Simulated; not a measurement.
# Formation energy and levels of the substitutional impurity Ba_K in KF (Fm-3m)

Wanted: the transition levels of a substitutional impurity in KF (Fm-3m), from a cell of 54 host atoms with 1 K taken out and 1 Ba put in.

Calculated with an electronic-structure code; place-levels on PBEsol runs: charge-transition levels and formation energies with image-charge correction and potential alignment at the atomic sites; PAW set soft_1.

### Step 1. Set-up

The cell holds 54 atoms: 26 K, 27 F and 1 Ba. Its edges and angles: a = 11.262 Å, b = 11.262 Å, c = 11.262 Å, α = 60.0°, β = 60.0°, γ = 60.0°. It derives from KF (space group Fm-3m). Nearest the centre at fractional (0.667, 0.667, 0.333): Ba51 at 0.00 Å, F28 at 2.65 Å, F34 at 2.65 Å, F32 at 2.65 Å, F44 at 2.65 Å, F46 at 2.65 Å, F50 at 2.65 Å, K13 at 3.75 Å.

Coordinates:

```xyz
54
Lattice="0.0000 7.9632 7.9632 7.9632 0.0000 7.9632 7.9632 7.9632 0.0000" Properties=species:S:1:pos:R:3 pbc="T T T"
K     0.0000    0.0000    0.0000
F     2.6544    2.6544    2.6544
K     2.6544    2.6544    0.0000
F     5.3088    5.3088    2.6544
K     5.3088    5.3088    0.0000
F     7.9632    7.9632    2.6544
K     2.6544    0.0000    2.6544
F     5.3088    2.6544    5.3088
K     5.3088    2.6544    2.6544
F     7.9632    5.3088    5.3088
K     7.9632    5.3088    2.6544
F    10.6177    7.9632    5.3088
K     5.3088    0.0000    5.3088
F     7.9632    2.6544    7.9632
K     7.9632    2.6544    5.3088
F    10.6177    5.3088    7.9632
K    10.6177    5.3088    5.3088
F    13.2721    7.9632    7.9632
K     0.0000    2.6544    2.6544
F     2.6544    5.3088    5.3088
K     2.6544    5.3088    2.6544
F     5.3088    7.9632    5.3088
K     5.3088    7.9632    2.6544
F     7.9632   10.6177    5.3088
K     2.6544    2.6544    5.3088
F     5.3088    5.3088    7.9632
K     5.3088    5.3088    5.3088
F     7.9632    7.9632    7.9632
K     7.9632    7.9632    5.3088
F    10.6177   10.6177    7.9632
K     5.3088    2.6544    7.9632
F     7.9632    5.3088   10.6177
K     7.9632    5.3088    7.9632
F    10.6177    7.9632   10.6177
K    10.6177    7.9632    7.9632
F    13.2721   10.6177   10.6177
K     0.0000    5.3088    5.3088
F     2.6544    7.9632    7.9632
K     2.6544    7.9632    5.3088
F     5.3088   10.6177    7.9632
K     5.3088   10.6177    5.3088
F     7.9632   13.2721    7.9632
K     2.6544    5.3088    7.9632
F     5.3088    7.9632   10.6177
K     5.3088    7.9632    7.9632
F     7.9632   10.6177   10.6177
K     7.9632   10.6177    7.9632
F    10.6177   13.2721   10.6177
K     5.3088    5.3088   10.6177
F     7.9632    7.9632   13.2721
Ba    7.9632    7.9632   10.6177
F    10.6177   10.6177   13.2721
K    10.6177   10.6177   10.6177
F    13.2721   13.2721   13.2721
```

Screening for the image-charge correction: ε∞ = 2.02, ε0 = 6.21, computed on the host (DFPT, PBEsol).

The cell's shortest repeat is 11.3 Å.

### Step 2. Charge states

A transition level is the Fermi level at which two charge states cost the same, so each charge needs its own total energy, at its own relaxed structure.

Each atom starts 0.05 Å or so off its site in a random direction: a symmetric start keeps its symmetry, and would miss off-centre moves and Jahn–Teller distortions. Forces are taken at one point at (¼, ¼, ¼). The cell holds 1 electron fewer than the neutral one, with a uniform background that keeps it neutral on the whole.

The sampling was tested on the host first: at the k-points planned (1x1x1 shifted 0.25 0.25 0.25) its energy lies 0.000 eV an atom from the dense-mesh value, under the bound of 0.02 eV set for this test; that bounds the host's error, not the defect's.

One state's input; the others differ in charge, spin, start and seed, and in occupations where the table says so.

File qp1.relax/input.yaml:

```yaml
crystal:
  lattice:
    - [0.0, 2.6544134, 2.6544134]
    - [2.6544134, 0.0, 2.6544134]
    - [2.6544134, 2.6544134, 0.0]
  atoms:
    - { symbol: K, position: [0.0, 0.0, 0.0] }
    - { symbol: F, position: [0.5, 0.5, 0.5] }
  supercell: [3, 3, 3]
  defects: [{ substitution: { at: 50, symbol: Ba } }]
total_charge: 1
basis:
  ecutwfc: 420
  xc_grid: 2
hamiltonian:
  xc: pbesol
  pseudopotentials: { kind: paw, paw: { folder: soft_1 }, xc_functional: pbe }
kpoints:
  mp_grid: { grid: [1, 1, 1], shift: [0.25, 0.25, 0.25] }
scf:
  occupations: { method: fixed }
  max_iter: 80
output:
  forces: true
  charged_corrections: { epsilon: 2.02, static_epsilon: 6.21 }
relax:
  f_tol: 0.02
  max_steps: 80
  random_displacement: { amplitude: 0.05, seed: 6285 }
checkpoint:
  write: "../qp1.relax.run"
  compress: false
  write_wavefunctions: true
  write_every: 100000
```

Launch:

```sh
$ dft run input.yaml --threads 4 --pin off --max-ram 7536MiB --backend cpu --events-out ev --progress --plain --runs-dir out
```

Defect states can disperse in a cell of this size, so the energy is taken again at a 2×2×2 shifted mesh, on the relaxed structure.

The run of this state that the levels use, under PBEsol:

File qp1.point/input.yaml:

```yaml
crystal:
  checkpoint: "../qp1.relax.run"
  host: checkpoint
total_charge: 1
basis:
  ecutwfc: 420
  xc_grid: 2
hamiltonian:
  xc: pbesol
  pseudopotentials: { kind: paw, paw: { folder: soft_1 }, xc_functional: pbe }
kpoints:
  mp_grid: { grid: [2, 2, 2], shift: [0.5, 0.5, 0.5] }
scf:
  occupations: { method: fermi_dirac, width: 0.01 }
  max_iter: 80
output:
  forces: true
  eigenvalues: true
  charged_corrections:
    epsilon: 2.02
    static_epsilon: 6.21
    defect_position: [0.666667, 0.666667, 0.333333]
  eigenstates: { localisation: true }
  populations: true
  band_densities: [{ bands: [v1, v1] }, { bands: [c1, c1] }]
  write_density: true
  write_potential: true
  volumetric_format: npy
checkpoint:
  read: "../qp1.relax.run"
  write: "../qp1.point.run"
  compress: false
  write_wavefunctions: false
  write_every: 100000
```

Relaxations under PBEsol at one point at (¼, ¼, ¼); times on 4 threads of Intel Xeon Platinum 8259CL at 2.50GHz (Skylake/Cascade Lake), shared host:

| charge | moment (μB) | occupations | outcome | steps | largest displacement against the far atoms (Å) | time |
| --- | --- | --- | --- | --- | --- | --- |
| 0 | 1 | fixed | converged | 4 | 0.10 | 2 min |
| +1 | 0 | fixed | converged | 4 | 0.10 | 58 s |

Single points under PBEsol at a 2×2×2 shifted mesh; times on 4 threads of Intel Xeon Platinum 8259CL at 2.50GHz (Skylake/Cascade Lake), shared host:

| charge | moment (μB) | occupations | outcome | time |
| --- | --- | --- | --- | --- |
| 0 | 1 | fermi-dirac | converged | 3.8 min |
| +1 | 0 | fermi-dirac | converged | 86 s |

Distances (Å) from Ba51 to the nearest atoms after relaxation with PBEsol:

| charge | moment (μB) | 1. | 2. | 3. | 4. | 5. | 6. |
| --- | --- | --- | --- | --- | --- | --- | --- |
| 0 | 1 | F 2.56 | F 2.56 | F 2.56 | F 2.56 | F 2.56 | F 2.56 |
| +1 | 0 | F 2.56 | F 2.56 | F 2.56 | F 2.56 | F 2.56 | F 2.56 |

### Step 3. Levels against the band edges, PBEsol

A charged cell interacts with its images and the background, and its potential has another zero than the host's. place-levels removes the first by a point-charge model, screened by the static dielectric constant since the ions have relaxed around the charge, and the second by comparing potentials at atoms far from the defect.

The host is a run of the defect-free crystal in the same cutoffs, grids and k-points, so that basis and sampling errors cancel in part in the differences. Its band edges come from a run of the primitive cell that searches the zone for them. Chemical potentials are energies per atom of K (bcc) and Ba (bcc), run with the same functional and cutoff.

File levels.point.yaml:

```yaml
host:
  run: host.point.run
  levels_from: { run: edges.point.run }
states: [q0_M1.point.run, qp1.point.run]
geometry_from:
  q0_M1.point.run: q0_M1.relax.run
  qp1.point.run: qp1.relax.run
chemical_potentials:
  K:
    energy: -1516.030681
    dataset: <sha256 of the dataset>
  Ba:
    energy: -5862.758863
    dataset: "<sha256 of the dataset>"
epsilon: 2.02
static_epsilon: 6.21
vertical:
  - { from: qp1.point.run, to: qp1.point_neutral.run }
```

Launch:

```sh
$ dft place-levels levels.point.yaml -- --threads 4 --pin off --max-ram 7536MiB
```

Numbers of over 12 decimals in the logs are rounded to 6 here.

The program printed:

```text
[... repeated set-up lines and file paths are left out, and long positions are rounded to six places ...]
(+1/0) 6.221 eV above the valence edge (+6.338 eV without the band-filling correction), in the conduction band
formation energy of charge +1: -5.448 eV with the Fermi level at the valence edge
formation energy of charge 0: +0.773 eV with the Fermi level at the valence edge
vertical +1 to 0: no energy, since no alignment is typed
  the change from vertical[0].from (qp1.point.run) to vertical[0].to (qp1.point_neutral.run): by its potential at epsilon 2.02 it stands at 0.665 0.666 0.334, with an rms radius of about 6.2 Å (3.6 3.6 3.6 Å across the planes of the cell's vectors); [...]
  edges by pbesol of host.levels_from (edges.point.run), its mesh sampled to repeats of 33.79 Å (the valence edge +0.026 eV and the conduction edge -0.203 eV from those of the host's own run), gap 6.145 eV; the host is sampled to repeats of 22.52 Å
  the defect's cells are sampled to repeats of 22.52 Å, like sampling
  charge +1: -66969.6400 eV with its correction of +0.532 eV, at epsilon 6.21, aligned at sites: +0.1984 eV, mean over 21 atomic sites at or beyond 5.63 Å from the defect at [0.6667, 0.6667, 0.3333], with -0.000000 for the charge's moments and without [...]
  charge 0: +0.000 eV for its dipole among its images, +0.000 omitted
  of states[1] (qp1.point.run): it parts from the run at its places by a charge that spreads by about 3.6 Å along one vector (1.6 Å or more is wide), by its potential at epsilon 2.02, taken for that of held ions (one typed too small widens it), where the cell [...]
  of states[0] (q0_M1.point.run): a band-filling correction moves a carrier to the host's band edge, which changes its energy by -0.117 eV; [...]
  of vertical[0].from (qp1.point.run): it parts from the run at its places by a charge that spreads by about 3.6 Å along one vector (1.6 Å or more is wide), by its potential at epsilon 2.02, taken for that of held ions (one typed too small widens it), where [...]
  of vertical[0].to (qp1.point_neutral.run): its moments are held at its close (magnetization.spin_locking), by a field of 0.195 eV a Bohr magneton, and its energy and levels are of the state that this holds: a run that lets them go can end lower
```

It took 0.67 s on 4 threads of Intel Xeon Platinum 8259CL at 2.50GHz (Skylake/Cascade Lake), shared host.

Under PBEsol the gap is 6.15 eV, (+1/0) 6.22 (outside the gap) (with band filling) eV.

Levels between the charges placed, in eV above the valence top:

|  | gap (eV) | (+1/0) |
| --- | --- | --- |
| PBEsol | 6.15 | 6.22 |

Corrections by state:

| charge | moment (μB) | image terms and alignment (eV) | band filling (eV) | ε used | over the lowest of its charge, as the program ranks them, band filling apart (eV) |
| --- | --- | --- | --- | --- | --- |
| +1 | 0.0 | 0.532 | - | 6.21 | 0.000 |
| 0 | 1.0 | 0.000 | -0.117 | - | 0.000 |

The charged structures listed were also run neutral, and place-levels reads from each pair, by the potential or the spins, how wide the charge is by which they differ; that can be the carrier of either run.

| charge | rms radius (Å) | spread where it is widest against the cell (Å) | wide from (Å) | reading |
| --- | --- | --- | --- | --- |
| +1 | 6.2 | 3.57 | 1.59 | wide |

The neutral runs of these pairs need not share the spin of the lowest neutral state, and very wide values only mean spread over the cell.

From the program's caveats on the states, each cut to its opening words:

- charge +1: it parts from the run at its places by a charge that spreads by about 3.6 Å along one vector (1.6 Å or more is wide), by its potential at epsilon 2.02, taken [...]
- charge +1, 0 (1 μB): its alignment with the host at atomic sites is doubtful: the cell is too small to show whether the defect's potential has decayed: take a larger one
- charge 0 (1 μB): a band-filling correction moves a carrier to the host's band edge, which changes its energy by -0.117 eV
- charge 0 (1 μB): its moments are held at its close (magnetization.spin_locking), by a field of 0.194 eV a Bohr magneton, and its energy and levels are of the state that this [...]

The host's formation energy from the elements is -2.715 eV per atom; it sets how far the chemical potentials can move.

Formation energies (eV), F-rich (Δμ(F) = 0.00 eV, Δμ(K) = -5.43 eV, Δμ(Ba) = 0.00 eV):

| charge | Fermi level at the valence top | at the conduction bottom |
| --- | --- | --- |
| +1 | -10.88 | -4.73 |
| 0 | -4.66 | -4.66 |

Formation energies (eV), K-rich (Δμ(K) = 0.00 eV, Δμ(F) = -5.43 eV, Δμ(Ba) = 0.00 eV):

| charge | Fermi level at the valence top | at the conduction bottom |
| --- | --- | --- |
| +1 | -5.45 | 0.70 |
| 0 | 0.77 | 0.77 |

### Step 4. Effect of the sampling

The relaxations' own energies give the levels at their sampling, for comparison.

File levels.relax_mesh.yaml:

```yaml
host:
  run: host.relax.run
  levels_from: { run: edges.relax.run }
states: [q0_M1.relax.run, qp1.relax.run]
chemical_potentials:
  K:
    energy: -1516.030681
    dataset: <sha256 of the dataset>
  Ba:
    energy: -5862.758863
    dataset: "<sha256 of the dataset>"
```

Launch:

```sh
$ dft place-levels levels.relax_mesh.yaml -- --threads 4 --pin off --max-ram 7536MiB
```

The program printed:

```text
(+1/0) 5.975 eV above the valence edge, 0.170 eV under the conduction edge
formation energy of charge +1: -5.449 eV with the Fermi level at the valence edge
formation energy of charge 0: +0.526 eV with the Fermi level at the valence edge
  edges by pbesol of host.levels_from (edges.relax.run), its mesh sampled to repeats of 33.79 Å (the valence edge +0.025 eV and the conduction edge -0.203 eV from those of the host's own run), gap 6.145 eV; the host is sampled to repeats of 11.26 Å
[... the lines on each state left out ...]
```

Run time: 0.29 s. Hardware: 4 threads.

Levels between neighbouring charges, in eV above the valence top:

|  | gap (eV) | (+1/0) |
| --- | --- | --- |
| one point at (¼, ¼, ¼) | 6.15 | 5.98 |
| a 2×2×2 shifted mesh | 6.15 | 6.22 |

Going from one point at (¼, ¼, ¼) to a 2×2×2 shifted mesh moves formation energies against the elements by up to 0.25 eV; band-filling terms, which differ between samplings, are in these energies.

### Step 5. Placing the levels, r2SCAN

r2SCAN on the same structure is run to see how far the result rests on the functional, though not on the errors that semilocal functionals share; the sampling changes too, to one point at (¼, ¼, ¼), so differences hold both changes.

File qp1.r2scan/input.yaml:

```yaml
crystal:
  checkpoint: "../qp1.relax.run"
  host: checkpoint
total_charge: 1
basis:
  ecutwfc: 500
  xc_grid: 2
hamiltonian:
  xc: r2scan
  pseudopotentials: { kind: paw, paw: { folder: soft_1 } }
kpoints:
  mp_grid: { grid: [1, 1, 1], shift: [0.25, 0.25, 0.25] }
scf:
  occupations: { method: fermi_dirac, width: 0.01 }
  max_iter: 80
output:
  forces: true
  eigenvalues: true
  charged_corrections:
    epsilon: 2.02
    static_epsilon: 6.21
    defect_position: [0.666667, 0.666667, 0.333333]
checkpoint:
  write: "../qp1.r2scan.run"
  compress: false
  write_wavefunctions: false
  write_every: 100000
```

Wall time 55 s (4 threads); peak memory 2.6 GiB; 3.3 min of CPU time.

File levels.r2scan.yaml:

```yaml
host:
  run: host.r2scan.run
states: [q0_M1.r2scan.run, qp1.r2scan.run]
geometry_from:
  q0_M1.r2scan.run: q0_M1.relax.run
  qp1.r2scan.run: qp1.relax.run
chemical_potentials:
  K:
    energy: -1542.48138
    dataset: <sha256 of the dataset>
  Ba:
    energy: -5964.59664
    dataset: "<sha256 of the dataset>"
```

Launch:

```sh
$ dft place-levels levels.r2scan.yaml -- --threads 4 --pin off --max-ram 7536MiB
```

The program printed:

```text
(+1/0) 6.790 eV above the valence edge, 0.149 eV under the conduction edge
formation energy of charge +1: -5.912 eV with the Fermi level at the valence edge
formation energy of charge 0: +0.878 eV with the Fermi level at the valence edge
  edges by r2scan, gap 6.940 eV; the host is sampled to repeats of 11.26 Å
[... the lines on each state left out ...]
```

Wall time 0.29 s (4 threads).

Under r2SCAN the gap is 6.94 eV, (+1/0) 6.79 eV.

### Step 6. What a wrong or other choice does

In this try the input is made faulty on purpose, to show what that does.

Another version of the file is tried.

levels.try0.yaml is levels.point.yaml with these lines changed:

```diff
+defect_position:
+  qp1.point.run: [0.1667, 0.1667, 0.8333]
```

Launch:

```sh
$ dft place-levels levels.try0.yaml -- --threads 4 --pin off --max-ram 7536MiB
```

The program printed:

```text
Error: states: the alignment at the far atoms does not stand for every charged run (states[1] (qp1.point.run): no potential alignment: what the cell's atoms and the host's sites leave over but for strayed atoms and the sites that these left (strays included: [...]
```

Run time: 0.55 s. Hardware: 4 threads of Intel Xeon Platinum 8259CL at 2.50GHz (Skylake/Cascade Lake), shared host.

The change: the charge placed away from the defect.

The command refused this file.

### Step 7. The ladder

Levels between neighbouring charges, in eV above each run's own valence top:

|  | gap (eV) | (+1/0) | CPU time a state at this stage (restarts are quicker than cold starts) |
| --- | --- | --- | --- |
| PBEsol, 2×2×2 shifted mesh | 6.15 | 6.22 | 9 min |
| r2SCAN on PBEsol structures, (¼, ¼, ¼) | 6.94 | 6.79 | 5.4 min |

### Step 8. Summary of results

| Property | Result |
| --- | --- |
| gap of the host | 6.15 eV (PBEsol) |
| level (plus 1/0) | 6.22 eV above the valence top, past the conduction bottom (6.34 eV above the valence top without the band-filling term) |
| lowest of the charges placed, just above the valence top (0.02 eV) | +1 |
| lowest of the charges placed, just below the conduction bottom (0.02 eV) | +1 |
| lowest formation energy at mid-gap of the charges run, F-rich | -7.80 eV |
| lowest formation energy at mid-gap of the charges run, K-rich | -2.38 eV |

What this shows: Of the charges placed (0 and +1), +1 is the lowest from 0.02 eV above the valence top to 0.02 eV below the conduction bottom, a gap of 6.15 eV. Charges above +1 and below 0 were not placed, so these runs say nothing of levels that involve them. States placed: +1 at 0 μB; 0 at 1 μB. Other spin states or structures, where not listed, weren't placed. The program finds carriers beyond a band edge of the host and adds a band-filling term at charge 0 (-0.12 eV); steps to such a charge show no bound level, and a defect level inside a band would be read the same way. Ba is taken at its element; compounds, which aren't counted here, bound the chemical potentials and would shift these formation energies. The lowest formation energy (F-rich) is negative across the gap, so the defect would form by itself: these chemical potentials lie beyond what competing compounds allow, or the host is unstable against it. Going from one point at (¼, ¼, ¼) to a 2×2×2 shifted mesh moves formation energies against the elements by up to 0.25 eV; band-filling terms, which differ between samplings, are in these energies. The program doubts the alignment of potentials for at least one state, a sign that the cell is small. Limits: PBEsol makes the gap too small and tends to spread out bound carriers; where a gas molecule sets a chemical potential or the host's formation energy, its binding is uncorrected; spin–orbit coupling, which can matter with heavy atoms, is left out.

[Logs are printed without paths, hosts, clocks, repeated set-up lines and the standing remarks that a program may print on its own settings, such as how far it seeks lower states.]

[Hosts, paths, dates, database ids (printed as entryN), source tags and the programs' standing remarks are cut or masked in the printed files.]

[Where a table of states has a column of steps, it counts the stored structures, which are thinned; the runs took as many ionic steps or more.]

[A defect's name tells the site on which it was built; relaxed atoms can leave that site.]

[For some hosts the program warned that the k-mesh of the response run may be too coarse for force constants and the static dielectric constant; such warnings are not shown here.]
